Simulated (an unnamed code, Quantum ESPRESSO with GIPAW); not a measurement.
# Working through the 35Cl shielding tensor of GaCl3

A GIPAW calculation (PBEsol, plane-wave PAW, Quantum ESPRESSO with GIPAW in a patched development version; no macroscopic shape term) gives this shielding tensor, in ppm and Cartesian axes, for one Cl site of GaCl3 (atom 5; bound to Ga; site symmetry m):

```
    683.50        0.00     -110.35
      0.00      662.92        0.00
   -111.46        0.00      861.32
```

The cell is the C2/m form of a database entry, atoms and cell relaxed, static and at 0 K.

Reference lines, from the same functional and files: 35Cl: δ = (909.6 − σ) / 1.084, zero at aqueous Cl-, fitted to 5 measured values, from AlCl3, CuCl, KCl, LiCl and NaCl, with a scatter of 4.3 ppm r.m.s., with σ taken with the shape term of a sphere (5.4 ppm here). Kinds of site that fitted badly were split off after the misses were seen, so the scatter is that of the points kept.

**Task.** Find the isotropic shielding, the principal values, span and skew, and the reduced anisotropy and asymmetry, and turn them into shifts.

1. The isotropic value is a third of the trace: (683.50 + 662.92 + 861.32) / 3 = 735.9 ppm.

2. Line positions depend to first order on the symmetric part alone, (σ + σᵀ)/2. The antisymmetric part, at most 0.6 ppm here, drops out. Less the isotropic value, the symmetric part is

```
    -52.41        0.00     -110.90
      0.00      -72.99        0.00
   -110.90        0.00      125.41
```

3. For this traceless matrix D, let p = tr(D²)/6 = 8067 and q = det(D)/2 = 688798. With φ = arccos(q / p^(3/2)) / 3 = 6.02°, the eigenvalues are 2√p cos(φ + 120°·m): 178.6, -73.0 and -105.6. So σ11 = 630.3, σ22 = 662.9 and σ33 = 914.6 ppm.

4. Span Ω = σ33 − σ11 = 284.3 ppm. Skew κ = 3(σ_iso − σ22)/Ω = 0.77.

5. In the Haeberlen order, zz is the value farthest from σ_iso (914.6), yy the nearest (662.9). The reduced anisotropy is σ_zz − σ_iso = 178.6 ppm and η = (σ_yy − σ_xx)/(σ_zz − σ_iso) = 0.18.

6. On the shift scale δ = (909.6 − σ − 5.4) / 1.084: δ_iso = 155.2 ppm, δ11 = 252.7, δ22 = 222.6, δ33 = -9.6 ppm. From the shielding alone, a static powder pattern of a rigid site has its edges at δ11 and δ33 and its peak at δ22; the quadrupolar coupling of this nucleus reshapes it and can swamp it. The line's scatter, 4.3 ppm, is the least error to expect on δ_iso. The slope was fitted to isotropic values, so its use on principal values is an assumption. The sphere's term is a rough estimate taken as isotropic; its anisotropy can move the principal values by a few ppm, most in hexagonal and trigonal cells, where this build's susceptibility is unreliable.

Measured cost of this study's runs, whether or not they are used above (PBEsol, GaCl3, 8 atoms, k-mesh 3×3×3, cutoff 70 Ry), all on 4 MPI ranks of Arm Neoverse V1, shared host:

| program | run | wall time |
| --- | --- | --- |
| Quantum ESPRESSO's pw.x | SCF | 3 min |
| Quantum ESPRESSO's gipaw.x | NMR shieldings | 34 min |

Each time is that of one step. Some steps read the files of earlier runs, which need not all be listed here.

[Banner, clock, file and message-heading lines were taken out of the pw.x and gipaw.x logs.]

[Logs are printed without paths, hosts, clocks, repeated set-up lines and the standing remarks that a program may print on its own settings, such as how far it seeks lower states.]

[Hosts, paths, dates, database ids (printed as entryN), source tags and the programs' standing remarks are cut or masked in the printed files.]

[This study's Quantum ESPRESSO runs used a patched development version (8.0dev).]
